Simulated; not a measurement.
A series of runs on ThSO (P4/nmm).

```cif
data_structure
_symmetry_space_group_name_H-M 'P 1'
_symmetry_Int_Tables_number 1
_cell_length_a 3.9630
_cell_length_b 3.9630
_cell_length_c 6.7460
_cell_angle_alpha 90.000
_cell_angle_beta 90.000
_cell_angle_gamma 90.000
_cell_volume 105.95
loop_
_atom_site_label
_atom_site_type_symbol
_atom_site_fract_x
_atom_site_fract_y
_atom_site_fract_z
_atom_site_occupancy
Th1 Th 0.00000 0.50000 0.20000 1
Th2 Th 0.50000 0.00000 0.80000 1
S3 S 0.00000 0.50000 0.64700 1
S4 S 0.50000 0.00000 0.35300 1
O5 O 0.00000 0.00000 0.00000 1
O6 O 0.50000 0.50000 0.00000 1
```

The cell and positions come from the Crystallography Open Database and are kept as given unless a step says otherwise. Spin-orbit coupling is left out unless a run names it. PAW set soft_2, made with PBE.

Gaps on one mesh (4×4×2 mesh, 441 empty bands, screening to 150 eV) as the start is changed. Program: an electronic-structure code.

```
           run  U (eV)  start gap (eV)  G0W0 gap (eV)
           LDA       0           0.831          2.140
 LDA+U(Th-f,8)       8           1.183          1.977
LDA+U(Th-f,10)      10           1.238          2.019
```

Q: Fit the last column against U by a straight line and predict the withheld run, LDA+U(Th-f,2) (U = 2). How good is the prediction?

Least squares: the means are x = 6 and y = 2.045 eV; Σ(x − x̄)(y − ȳ) = -0.8064 and Σ(x − x̄)² = 56, so the slope is -0.0144.

G0W0: 2.132 −0.01440 x eV, with an r.m.s. residual of 0.030 eV. It predicts 2.103 eV; the run gave 2.029 eV, a miss of −0.074 eV, 45 % of the range of the series. The form is too simple for this series.

The slopes are 0.042 (start) and -0.014 (G0W0) eV per unit.

Limits: not at the basis limit; f levels unsure; no spin-orbit coupling; coarse k mesh.

Measured cost of this study's runs, whether or not they are used above (G0W0, ThSO, 6 atoms, k-mesh 4×4×2, cutoff 420 eV, 441 empty bands, screening cutoff 150 eV, contour deformation), all on 1 × NVIDIA H100 80GB HBM3 (shared by up to 3 runs) with 3 threads of AMD EPYC 7R13 (Zen 3), shared host:

| level | runs | wall time |
| --- | --- | --- |
| LDA | 1 | 10 s |
| LDA+U | 3 | 13 to 15 s each |

[Paths, hosts, dates, memory and timing lines, banners, echoed tables and standing remarks are left out of the program output.]

[Logs are printed without paths, hosts, clocks, repeated set-up lines and the standing remarks that a program may print on its own settings, such as how far it seeks lower states.]

[Runs of the session that timed out or met a known fault of the program may be left out.]

[Cells called generated may have been cut or substituted from an entry of the Crystallography Open Database or the Materials Project.]

[Hosts, paths, dates, database ids (printed as entryN), source tags and the programs' standing remarks are cut or masked in the printed files.]
